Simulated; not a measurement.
**MgS (F-43m): V_S-H, q = +2**

Aim: the structure, spin and electronic states of V_S-H in MgS (F-43m) with charge +2. The model is a cell of 54 host atoms with 1 S taken out and 1 H put in.

Main program and level: unnamed code; plane-wave PAW DFT, r2SCAN; relaxation and single points of a defect supercell at fixed charge in a uniform background.

## (1) Starting point

The cell holds 54 atoms: 27 Mg, 26 S and 1 H. Cell: a = 12.014 Å, b = 12.014 Å, c = 12.014 Å, α = 60.0°, β = 60.0°, γ = 60.0°. It derives from MgS (space group F-43m). Nearest the centre at fractional (0.417, 0.417, 0.417): H54 at 0.75 Å, Mg44 at 2.45 Å, Mg32 at 2.45 Å, Mg28 at 2.45 Å, Mg27 at 2.45 Å, S43 at 4.00 Å, S31 at 4.00 Å, S29 at 4.00 Å. The cell carries charge +2.

Known beforehand: the electronic dielectric constant, 4.14, and the static one, 6.73, computed on the host (DFPT, PBEsol, on the r2SCAN cell), and a cell off the functional's own equilibrium shifts the ionic part.

The cell's shortest repeat is 12.0 Å.

Spin is on, and the cell's moment is fixed at 1 μB.

## (2) Relaxation, r2SCAN

Random displacements of about 0.05 Å break the site symmetry at the start, so that the relaxation can reach a distorted minimum if there is one. Forces are taken at one point at (¼, ¼, ¼). The cell holds 2 electrons fewer than the neutral one, with a uniform background that keeps it neutral on the whole. The electron count is odd, so at least one spin is unpaired; this run locks the moment at 1 μB.

The input, qp2_M1.relax/input.yaml:

```yaml
crystal:
  lattice:
    - [0.0, 8.49516063, 8.49516063]
    - [8.49516063, 0.0, 8.49516063]
    - [8.49516063, 8.49516063, 0.0]
  atoms:
    - { symbol: Mg, position: [0.0, 0.0, 0.0] }
    - { symbol: S, position: [0.08333333, 0.08333333, 0.08333333] }
    - { symbol: Mg, position: [0.0, 0.0, 0.33333333] }
    - { symbol: S, position: [0.08333333, 0.08333333, 0.41666667] }
    - { symbol: Mg, position: [0.0, 0.0, 0.66666667] }
    - { symbol: S, position: [0.08333333, 0.08333333, 0.75] }
    - { symbol: Mg, position: [0.0, 0.33333333, 0.0] }
    - { symbol: S, position: [0.08333333, 0.41666667, 0.08333333] }
    - { symbol: Mg, position: [0.0, 0.33333333, 0.33333333] }
    - { symbol: S, position: [0.08333333, 0.41666667, 0.41666667] }
    - { symbol: Mg, position: [0.0, 0.33333333, 0.66666667] }
    - { symbol: S, position: [0.08333333, 0.41666667, 0.75] }
    - { symbol: Mg, position: [0.0, 0.66666667, 0.0] }
    - { symbol: S, position: [0.08333333, 0.75, 0.08333333] }
    - { symbol: Mg, position: [0.0, 0.66666667, 0.33333333] }
    - { symbol: S, position: [0.08333333, 0.75, 0.41666667] }
    - { symbol: Mg, position: [0.0, 0.66666667, 0.66666667] }
    - { symbol: S, position: [0.08333333, 0.75, 0.75] }
    - { symbol: Mg, position: [0.33333333, 0.0, 0.0] }
    - { symbol: S, position: [0.41666667, 0.08333333, 0.08333333] }
    - { symbol: Mg, position: [0.33333333, 0.0, 0.33333333] }
    - { symbol: S, position: [0.41666667, 0.08333333, 0.41666667] }
    - { symbol: Mg, position: [0.33333333, 0.0, 0.66666667] }
    - { symbol: S, position: [0.41666667, 0.08333333, 0.75] }
    - { symbol: Mg, position: [0.33333333, 0.33333333, 0.0] }
    - { symbol: S, position: [0.41666667, 0.41666667, 0.08333333] }
    - { symbol: Mg, position: [0.33333333, 0.33333333, 0.33333333] }
    - { symbol: Mg, position: [0.33333333, 0.33333333, 0.66666667] }
    - { symbol: S, position: [0.41666667, 0.41666667, 0.75] }
    - { symbol: Mg, position: [0.33333333, 0.66666667, 0.0] }
    - { symbol: S, position: [0.41666667, 0.75, 0.08333333] }
    - { symbol: Mg, position: [0.33333333, 0.66666667, 0.33333333] }
    - { symbol: S, position: [0.41666667, 0.75, 0.41666667] }
    - { symbol: Mg, position: [0.33333333, 0.66666667, 0.66666667] }
    - { symbol: S, position: [0.41666667, 0.75, 0.75] }
    - { symbol: Mg, position: [0.66666667, 0.0, 0.0] }
    - { symbol: S, position: [0.75, 0.08333333, 0.08333333] }
    - { symbol: Mg, position: [0.66666667, 0.0, 0.33333333] }
    - { symbol: S, position: [0.75, 0.08333333, 0.41666667] }
    - { symbol: Mg, position: [0.66666667, 0.0, 0.66666667] }
    - { symbol: S, position: [0.75, 0.08333333, 0.75] }
    - { symbol: Mg, position: [0.66666667, 0.33333333, 0.0] }
    - { symbol: S, position: [0.75, 0.41666667, 0.08333333] }
    - { symbol: Mg, position: [0.66666667, 0.33333333, 0.33333333] }
    - { symbol: S, position: [0.75, 0.41666667, 0.41666667] }
    - { symbol: Mg, position: [0.66666667, 0.33333333, 0.66666667] }
    - { symbol: S, position: [0.75, 0.41666667, 0.75] }
    - { symbol: Mg, position: [0.66666667, 0.66666667, 0.0] }
    - { symbol: S, position: [0.75, 0.75, 0.08333333] }
    - { symbol: Mg, position: [0.66666667, 0.66666667, 0.33333333] }
    - { symbol: S, position: [0.75, 0.75, 0.41666667] }
    - { symbol: Mg, position: [0.66666667, 0.66666667, 0.66666667] }
    - { symbol: S, position: [0.75, 0.75, 0.75] }
    - { symbol: H, position: [0.391223, 0.391223, 0.492998] }
  host:
    repeats: [3, 3, 3]
    atoms:
      - { symbol: Mg, position: [0.0, 0.0, 0.0] }
      - { symbol: S, position: [0.25, 0.25, 0.25] }
total_charge: 2
basis:
  ecutwfc: 500
  xc_grid: 2
hamiltonian:
  xc: r2scan
  pseudopotentials: { kind: paw, paw: { folder: soft_1 } }
kpoints:
  mp_grid: { grid: [1, 1, 1], shift: [0.25, 0.25, 0.25] }
magnetization:
  spin_polarized: true
  initial_magnetization: 1
  spin_locking: { lock_magnetization: hard }
scf:
  occupations: { method: fixed }
  max_iter: 100
output:
  forces: true
  charged_corrections:
    epsilon: 4.14
    static_epsilon: 6.73
    defect_position: [0.416667, 0.416667, 0.416667]
relax:
  f_tol: 0.02
  max_steps: 80
  random_displacement: { amplitude: 0.05, seed: 5633 }
checkpoint:
  write: "../qp2_M1.relax.run"
  compress: false
  write_wavefunctions: true
  write_every: 100000
```

Launch:

```
$ dft run input.yaml --threads 4 --pin off --max-ram 15073MiB --backend cpu --events-out ev --progress --plain --runs-dir out
```

Numbers of over 12 decimals in the logs are rounded to 6 here.

What it wrote:

```text
[... repeated set-up lines and file paths are left out, and long positions are rounded to six places ...]
Warning: This run holds its total moment fixed (magnetization.spin_locking.lock_magnetization: hard) and mixes its density by anderson or broyden (scf.mixing.algorithm, typed or taken by auto). [...]
Engine: dft, x86_64-unknown-linux-gnu
Pseudopotentials: kind: paw
Pseudopotential: Mg, paw, valence charge 10, recommended cutoff 500 eV (meta_gga), soft_1/Mg.paw
Pseudopotential: S, paw, valence charge 6, recommended cutoff 500 eV (meta_gga), soft_1/S.paw
Pseudopotential: H, paw, valence charge 1, recommended cutoff 500 eV (meta_gga), soft_1/H.paw
Functional definition: r2SCAN
  parameter k0 = 0.174
  parameter k1 = 0.065
  parameter a1 = 4.9479
  exchange = r2scan_x(k0 = k0, k1 = k1, a1 = a1)
  correlation = r2scan_c
Crystal: 54 atoms, lattice volume = 1226.153 Å³
Basis set: ecut = 500 eV, 30923 PW (Γ), exchange–correlation on 180×180×180 points (8 copies of the dense FFT grid, shifted against one another)
Bands: 267, of which v1, the nominal top of the filled ones, is band 213 counted from 1 (212 counted from 0)
Symmetry: 1 space group operations
k-points: 1
Non-local potential: Mg, projectors of the file, l = 0: 3, l = 1: 2, l = 2: 1
Non-local potential: S, projectors of the file, l = 0: 2, l = 1: 2, l = 2: 1
Non-local potential: H, projectors of the file, l = 0: 2, l = 1: 1
PAW form: soft (Blöchl's): semilocal exchange-correlation on the pseudo side does not see the compensation charge
PAW frozen core: Mg, regenerated for the run's functional (the file was generated under x = pbe(κ = 0.804, μ = 0.219515), c = pbe(β = 0.066725))
PAW frozen core: S, regenerated for the run's functional (the file was generated under x = pbe(κ = 0.804, μ = 0.219515), c = pbe(β = 0.066725))
PAW one-centre angular grid: Mg, 302 points (default); XC on 224 Gauss nodes
PAW one-centre angular grid: S, 302 points (default); XC on 160 Gauss nodes
PAW one-centre angular grid: H, 302 points (default); XC on 160 Gauss nodes
Initial density: superposition of atomic densities (chi_scale 0.1, normalization cell, long waves kept (reshape's long-wave potential 0.18 eV rms))
Starting moments: Σ|m| = 1 μB on 54 of 54 sites
Initial wavefunctions: pseudopotential atomic-orbital guess
Functional: x = r2scan, c = r2scan; τ floored in thin density (d = 2e-4 eV/Å³)
SCF iter   1: F=—  HF=-75669.786441 eV  |F-HF|=—  |Δ(HF+E_count)|=         —  Δρ=2.47e-2 (↑2.28e-2 ↓2.47e-2)  dr2=2.34e1  dr2_τ=9.15e-2  dr2_m=4.04e-2  M=1.000 μB ∫|m|=1.028 μB  β_m=1.20  ethr=3.10e-3  ⟨swp⟩=5.0  Hψ=1538  notcnv=0  defer=100
preconditioner: auto → Resta (q_TF=auto, 2.287 Å⁻¹)  ε∞=3.1  [insulator: Δε(μ)=0.046 eV  Ē_g=10.540 eV  n_scr=258 (ndim 8)  ℏωp=15.3 eV  f_vac=0.000  ε∞_Penn≈3.1]
spin=Collinear: Resta preconditioning applied to the charge; magnetization (m = ρ↑ − ρ↓) channel mixes plain (no charge-response kernel on spin).
SCF iter   2: F=—  HF=-75668.801654 eV  |F-HF|=—  |Δ(HF+E_count)|=   9.85e-1  Δρ=1.65e-2 (↑1.65e-2 ↓1.61e-2)  dr2=1.20e1  dr2_τ=3.73e-2  dr2_m=1.18e-3  M=1.000 μB ∫|m|=1.166 μB  β_m=1.20  ethr=3.10e-3  ⟨swp⟩=3.0  Hψ=945  notcnv=0  defer=103  κ⁻¹=1.0e0(r=1)
SCF iter   3: F=—  HF=-75670.283608 eV  |F-HF|=—  |Δ(HF+E_count)|=    1.48e0  Δρ=5.67e-3 (↑4.06e-3 ↓5.67e-3)  dr2=1.48e0  dr2_τ=8.66e-3  dr2_m=5.86e-2  M=1.000 μB ∫|m|=1.242 μB  β_m=1.20  ethr=2.81e-3  ⟨swp⟩=3.0  Hψ=818  notcnv=0  defer=105  κ⁻¹=2.7e-2(r=2)
SCF iter   4: F=—  HF=-75670.444678 eV  |F-HF|=—  |Δ(HF+E_count)|=   1.61e-1  Δρ=4.00e-3 (↑3.36e-3 ↓4.00e-3)  dr2=9.43e-1  dr2_τ=3.44e-3  dr2_m=8.16e-3  M=1.000 μB ∫|m|=1.173 μB  β_m=1.20  ethr=3.48e-4  ⟨swp⟩=2.0  Hψ=572  notcnv=0  defer=105  κ⁻¹=6.0e-3(r=3)
SCF iter   5: F=—  HF=-75670.596477 eV  |F-HF|=—  |Δ(HF+E_count)|=   1.52e-1  Δρ=4.19e-3 (↑1.58e-3 ↓4.19e-3)  dr2=7.13e-1  dr2_τ=4.92e-3  dr2_m=5.31e-2  M=1.000 μB ∫|m|=1.196 μB  β_m=1.20  ethr=2.22e-4  ⟨swp⟩=3.0  Hψ=624  notcnv=0  defer=105  κ⁻¹=2.3e-3(r=4)
SCF iter   6: F=—  HF=-75670.594757 eV  |F-HF|=—  |Δ(HF+E_count)|=   1.72e-3  Δρ=2.78e-3 (↑1.33e-3 ↓2.78e-3)  dr2=3.21e-1  dr2_τ=1.52e-3  dr2_m=1.52e-2  M=1.000 μB ∫|m|=1.137 μB  β_m=1.20  ethr=1.68e-4  ⟨swp⟩=1.5  Hψ=435  notcnv=0  defer=105  κ⁻¹=2.1e-3(r=5)
SCF iter   7: F=—  HF=-75670.589292 eV  |F-HF|=—  |Δ(HF+E_count)|=   5.47e-3  Δρ=1.86e-3 (↑1.06e-3 ↓1.86e-3)  dr2=1.49e-1  dr2_τ=5.92e-4  dr2_m=5.63e-3  M=1.000 μB ∫|m|=1.123 μB  β_m=1.20  ethr=7.54e-5  ⟨swp⟩=2.0  Hψ=504  notcnv=0  defer=105  κ⁻¹=7.8e-4(r=6)
SCF iter   8: F=—  HF=-75670.591259 eV  |F-HF|=—  |Δ(HF+E_count)|=   1.97e-3  Δρ=1.18e-3 (↑5.46e-4 ↓1.18e-3)  dr2=5.97e-2  dr2_τ=3.33e-4  dr2_m=3.11e-3  M=1.000 μB ∫|m|=1.142 μB  β_m=1.20  ethr=3.51e-5  ⟨swp⟩=2.5  Hψ=577  notcnv=0  defer=105  κ⁻¹=2.6e-4(r=7)
SCF iter   9: F=—  HF=-75670.588774 eV  |F-HF|=—  |Δ(HF+E_count)|=   2.49e-3  Δρ=5.80e-4 (↑4.04e-4 ↓5.80e-4)  dr2=1.36e-2  dr2_τ=3.65e-5  dr2_m=2.64e-4  M=1.000 μB ∫|m|=1.144 μB  β_m=1.20  ethr=1.41e-5  ⟨swp⟩=2.0  Hψ=589  notcnv=0  defer=105  κ⁻¹=1.8e-4(r=8)
SCF iter  10: F=—  HF=-75670.589100 eV  |F-HF|=—  |Δ(HF+E_count)|=   3.27e-4  Δρ=4.42e-4 (↑2.76e-4 ↓4.42e-4)  dr2=6.59e-3  dr2_τ=3.68e-5  dr2_m=3.69e-4  M=1.000 μB ∫|m|=1.152 μB  β_m=1.20  ethr=3.21e-6  ⟨swp⟩=2.0  Hψ=626  notcnv=0  defer=105  κ⁻¹=1.5e-4(r=8)
SCF iter  11: F=—  HF=-75670.590648 eV  |F-HF|=—  |Δ(HF+E_count)|=   1.55e-3  Δρ=7.79e-4 (↑1.89e-4 ↓7.79e-4)  dr2=1.51e-2  dr2_τ=5.64e-5  dr2_m=1.39e-3  M=1.000 μB ∫|m|=1.153 μB  β_m=1.20  ethr=1.55e-6  ⟨swp⟩=2.0  Hψ=577  notcnv=0  defer=105  κ⁻¹=4.1e-4(r=8)
SCF iter  12: F=—  HF=-75670.590450 eV  |F-HF|=—  |Δ(HF+E_count)|=   1.97e-4  Δρ=6.62e-4 (↑1.80e-4 ↓6.62e-4)  dr2=1.05e-2  dr2_τ=4.18e-5  dr2_m=1.04e-3  M=1.000 μB ∫|m|=1.156 μB  β_m=1.20  ethr=1.55e-6  ⟨swp⟩=1.0  Hψ=434  notcnv=0  defer=105  κ⁻¹=1.7e-5(r=8)
SCF iter  13: F=—  HF=-75670.591746 eV  |F-HF|=—  |Δ(HF+E_count)|=   1.30e-3  Δρ=2.05e-3 (↑1.48e-4 ↓2.05e-3)  dr2=1.11e-1  dr2_τ=4.74e-4  dr2_m=1.17e-2  M=1.000 μB ∫|m|=1.141 μB  β_m=1.20  ethr=1.55e-6  ⟨swp⟩=2.0  Hψ=622  notcnv=0  defer=105  κ⁻¹=1.4e-4(r=8)
SCF iter  14: F=—  HF=-75670.591716 eV  |F-HF|=—  |Δ(HF+E_count)|=   2.96e-5  Δρ=1.66e-3 (↑1.59e-4 ↓1.66e-3)  dr2=7.50e-2  dr2_τ=3.26e-4  dr2_m=7.55e-3  M=1.000 μB ∫|m|=1.150 μB  β_m=1.20  ethr=1.55e-6  ⟨swp⟩=1.5  Hψ=532  notcnv=0  defer=105  κ⁻¹=2.3e-4(r=8)
SCF iter  15: F=—  HF=-75670.590077 eV  |F-HF|=—  |Δ(HF+E_count)|=   1.64e-3  Δρ=5.75e-4 (↑1.12e-4 ↓5.75e-4)  dr2=9.72e-3  dr2_τ=4.30e-5  dr2_m=8.57e-4  M=1.000 μB ∫|m|=1.162 μB  β_m=1.20  ethr=1.55e-6  ⟨swp⟩=2.0  Hψ=622  notcnv=0  defer=105  κ⁻¹=1.9e-4(r=8)
[...]
SCF iter   8: F=—  HF=-75671.863888 eV  |F-HF|=—  |Δ(HF+E_count)|=   3.84e-7  Δρ=1.07e-5 (↑7.40e-6 ↓1.07e-5)  dr2=5.38e-6  dr2_τ=1.80e-8  dr2_m=1.35e-7  M=1.000 μB ∫|m|=1.154 μB  β_m=1.20  ethr=1.98e-9  ⟨swp⟩=1.5  Hψ=545  notcnv=0  defer=94  κ⁻¹=4.8e-4(r=7)
SCF iter   9: F=—  HF=-75671.863889 eV  |F-HF|=—  |Δ(HF+E_count)|=   3.43e-7  Δρ=7.44e-6 (↑3.23e-6 ↓7.44e-6)  dr2=1.57e-6  dr2_τ=8.82e-9  dr2_m=1.84e-7  M=1.000 μB ∫|m|=1.154 μB  β_m=1.20  ethr=1.26e-9  ⟨swp⟩=2.0  Hψ=595  notcnv=0  defer=94  κ⁻¹=4.7e-5(r=8)
SCF iter  10: F=—  HF=-75671.863889 eV  |F-HF|=—  |Δ(HF+E_count)|=   2.64e-7  Δρ=6.34e-6 (↑1.54e-6 ↓6.34e-6)  dr2=6.70e-7  dr2_τ=2.78e-9  dr2_m=1.18e-7  M=1.000 μB ∫|m|=1.154 μB  β_m=1.20  ethr=3.70e-10  ⟨swp⟩=2.0  Hψ=535  notcnv=0  defer=94  κ⁻¹=9.6e-5(r=8)
SCF iter  11: F=—  HF=-75671.863889 eV  |F-HF|=—  |Δ(HF+E_count)|=   1.64e-7  Δρ=3.66e-6 (↑1.60e-6 ↓3.66e-6)  dr2=3.71e-7  dr2_τ=1.71e-9  dr2_m=3.24e-8  M=1.000 μB ∫|m|=1.154 μB  β_m=1.20  ethr=1.58e-10  ⟨swp⟩=2.0  Hψ=649  notcnv=0  defer=94  κ⁻¹=1.7e-4(r=8)
SCF iter  12: F=—  HF=-75671.863889 eV  |F-HF|=—  |Δ(HF+E_count)|=   8.44e-8  Δρ=1.40e-6 (↑8.26e-7 ↓1.40e-6)  dr2=7.67e-8  dr2_τ=7.15e-10  dr2_m=5.08e-9  M=1.000 μB ∫|m|=1.154 μB  β_m=1.20  ethr=2.35e-11  ⟨swp⟩=2.0  Hψ=1569  notcnv=0  κ⁻¹=8.6e-4(r=8)
SCF iter  13: F=—  HF=-75671.863889 eV  |F-HF|=—  |Δ(HF+E_count)|=   1.48e-8  Δρ=7.53e-7 (↑4.99e-7 ↓7.53e-7)  dr2=2.29e-8  dr2_τ=1.05e-10  dr2_m=9.46e-10  M=1.000 μB ∫|m|=1.154 μB  β_m=1.20  ethr=1.81e-11  ⟨swp⟩=3.0  Hψ=1338  notcnv=0  κ⁻¹=7.0e-4(r=8)
SCF iter  14: F=-75671.863889 eV  HF=-75671.863889 eV  |F-HF|=3.38e-9  |Δ(HF+E_count)|=   6.46e-9  Δρ=4.08e-7 (↑3.86e-7 ↓4.08e-7)  dr2=7.83e-9  dr2_τ=3.36e-11  dr2_m=1.49e-10  M=1.000 μB ∫|m|=1.154 μB  ethr=5.39e-12  ⟨swp⟩=3.0  Hψ=1176  notcnv=0
SCF 11 converged in 14 iterations: F = -75671.863889 eV  dr2 = 7.83e-9
relax step  11: F+E_penalty+E_count = -75671.86388906 eV  Δ(F+E_penalty+E_count) = -4.826e-4 eV  max|allowed force component| = 1.729e-2 eV/Å  Δτ_max = 0.0087 Å  (14 SCF iters, accepted)
NSCF: frozen V_eff on 1 k-points
the band table was solved once a step of the walk had ended and its energy, with any forces and stress, was formed, with the checks that follow a solve (2575 applications of the Hamiltonian). They found nothing against the state; [...]
iter 1 solved again at ethr=1.85e-12 eV; its pass at ethr=3.10e-3 eV (dr2=7.85e-9 eV) is discarded
SCF iter   1: F=—  HF=-75671.863889 eV  |F-HF|=—  |Δ(HF+E_count)|=         —  Δρ=4.08e-7 (↑3.86e-7 ↓4.08e-7)  dr2=7.81e-9  dr2_τ=3.35e-11  dr2_m=1.50e-10  M=1.000 μB ∫|m|=1.154 μB  β_m=1.20  ethr=1.85e-12  ⟨swp⟩=2.0  Hψ=1914  notcnv=0
SCF iter   2: F=-75671.863889 eV  HF=-75671.863889 eV  |F-HF|=2.17e-9  |Δ(HF+E_count)|=   2.37e-9  Δρ=3.12e-7 (↑2.74e-7 ↓3.12e-7)  dr2=4.35e-9  dr2_τ=1.48e-11  dr2_m=2.82e-11  M=1.000 μB ∫|m|=1.154 μB  ethr=1.84e-12  ⟨swp⟩=2.0  Hψ=967  notcnv=0
SCF 12 converged in 2 iterations: F = -75671.863889 eV  dr2 = 4.35e-9
NSCF: frozen V_eff on 1 k-points
the band table was solved once a step of the walk had ended and its energy, with any forces and stress, was formed, with the checks that follow a solve (1776 applications of the Hamiltonian). They found nothing against the state; [...]
SCF converged after 2 iterations
Stability not checked: this state was not tested for a lower state beside it, because the mixer in use, unlike msr1, does not test its closes by its own steps (another_mixer; see scf.mixing.algorithm and scf.lower_state_search)
Magnetization: 1.0000 μB (213.0000 up, 212.0000 down)
Absolute magnetization: 1.1496 μB (∫|ρ↑−ρ↓|, with the PAW one-centre terms)
Spin contamination: 0.0008 ħ² per cell (⟨S²⟩ above its minimum at these occupations)
Per-site moments (μB) at R_I (Å): [(0.00103661, 1.009986), (0.020495, 1.009873), (-0.000122199, 1.007507), [... 51 left out ...]
Free energy (F): -75671.863889 eV
Harris-Foulkes:  -75671.863889 eV  (|F-HF|=2.17e-9)
Internal energy: -75671.863889 eV  (E = F + TS)
E sigma→0 (E₀):  -75671.863889 eV
Fermi energy:    2.676015 (↑ 2.654475, ↓ 2.676015) eV
--- Per-component energies (eV) ---
  E_band       = -10523.498928
  E_kinetic    = 4654.720001
  E_local      = -53778.340586  (includes V_loc(G=0)·N_el)
  E_nonlocal   = 6155.062252
  E_hartree    = 18723.600997
  E_xc         = -2875.628427
  E_vxc        = -3310.289886  (∫ρ·V_xc dr)
  E_paw        = -24278.433005  (= ΣΔE_a)
  E_vpaw       = -1865.309506  (= ΣTr[D̂ρ^β])
  E_aug_tail   = -0.000600  (compensation charges beyond the density's cutoff)
  E_vtau       = 173.457536  (kinetic-family band-sum trace: ∫τ·v_τ [+ j·A + Jᵃ·Aᵃ] dr)
  E_ewald      = -24269.282969
  E_core_change = -3.561552  (= ΣΔE_core)
  E_smearing   = -0.000000  (= −TS)
  E_closure    = 0.000000  (closes the sum)
  E_deformation_potential = 20.562635  (in the stress; not in F)
  Σ components = -75671.863889   (vs F -75671.863889, Δ=0.00e0)
--- Forces (eV/Å), atoms counted from 1 ---
  atom   1  Mg     0.01033687     0.00162236     0.00913836
  atom   2  S     -0.00329286    -0.00179056    -0.01391881
  [... 23 atoms left out ...]
  atom  26  S     -0.00010458     0.00189546    -0.00469429
  atom  27  Mg    -0.00084299    -0.00341151     0.00584888
  atom  28  Mg     0.00060280     0.00323223     0.00023540
  atom  29  S     -0.00218598     0.00319382    -0.00244578
  [... 1 atom left out ...]
  atom  31  S      0.00392045    -0.00126881    -0.00351827
  atom  32  Mg    -0.00985082     0.00061681     0.00382508
  [... 6 atoms left out ...]
  atom  39  S     -0.00107787    -0.00130371    -0.00472120
  [... 3 atoms left out ...]
  atom  43  S     -0.00762044    -0.00060667    -0.00703829
  atom  44  Mg     0.00140134    -0.00656169     0.00279290
  [... 9 atoms left out ...]
  atom  54  H      0.00031898     0.00168179    -0.01070711
  max |Σ_I F_I| component: 3.62e-2 eV/Å
--- Charged-cell corrections in eV (Makov–Payne, q = +2.000 e, ε = 6.730) ---
  F (periodic)     = -75671.863889  (uncorrected; the corrections below are reported, never added to it)
  E_corr1          = +1.154759  (monopole, q²α_M/2εL)
  F Makov-Payne    = -75670.709130  (F + E_corr1; no measured alignment; for a localised charge, not one spread in a band: unchecked)
  no potential alignment in this run, which stands beside a crystal: run the host's input off dft write-host-input, and read the two finished runs by dft place-levels (neither reads a slab, a wire or a sheet, whose cell leaves a vacuum)
--- Band table (eV) ---
  k-point 0 ↑: bands = ["-74.3705", "-74.3575", "-74.3166", "-74.3091", [... 259 left out ...] "10.8421", "10.9664", "10.9863", "11.0227"]
  k-point 0 ↓: bands = ["-74.3705", "-74.3576", "-74.3167", "-74.3092", [... 259 left out ...] "10.8603", "10.9815", "10.9983", "11.0384"]
--- Relaxed structure (11 steps of the walk, 11 accepted, 0 SCFs on fresh bases) ---
  F+E_penalty+E_count = -75671.86388906 eV   max|allowed force component| = 1.729e-2 eV/Å
  atoms:
    - { symbol: Mg, position: [-0.000937, 0.000832, 0.001300] }
    - { symbol: S, position: [0.082036, 0.084493, 0.084413] }
    [... 23 atoms left out ...]
    - { symbol: S, position: [0.415740, 0.415279, 0.090323] }
    - { symbol: Mg, position: [0.337592, 0.330443, 0.339595] }
    - { symbol: Mg, position: [0.337867, 0.329531, 0.660201] }
    - { symbol: S, position: [0.415796, 0.415166, 0.746016] }
    [... 1 atom left out ...]
    - { symbol: S, position: [0.416340, 0.752908, 0.079976] }
    - { symbol: Mg, position: [0.316093, 0.715332, 0.318028] }
    [... 6 atoms left out ...]
    - { symbol: S, position: [0.744388, 0.082658, 0.420284] }
    [... 3 atoms left out ...]
    - { symbol: S, position: [0.744204, 0.414817, 0.090508] }
    - { symbol: Mg, position: [0.658421, 0.329347, 0.339818] }
    [... 9 atoms left out ...]
    - { symbol: H, position: [0.429646, 0.376377, 0.430816] }
```

It took 15 min on 4 threads of Intel Xeon Platinum 8259CL at 2.50GHz (Skylake/Cascade Lake), shared host; peak memory 5 GiB; 58 min of CPU time.

(Continued in part 2 of 2.)

[Logs are printed without paths, hosts, clocks, repeated set-up lines and the standing remarks that a program may print on its own settings, such as how far it seeks lower states.]

[Hosts, paths, dates, database ids (printed as entryN), source tags and the programs' standing remarks are cut or masked in the printed files.]

[A defect's name tells the site on which it was built; relaxed atoms can leave that site.]

[For some hosts the program warned that the k-mesh of the response run may be too coarse for force constants and the static dielectric constant; such warnings are not shown here.]
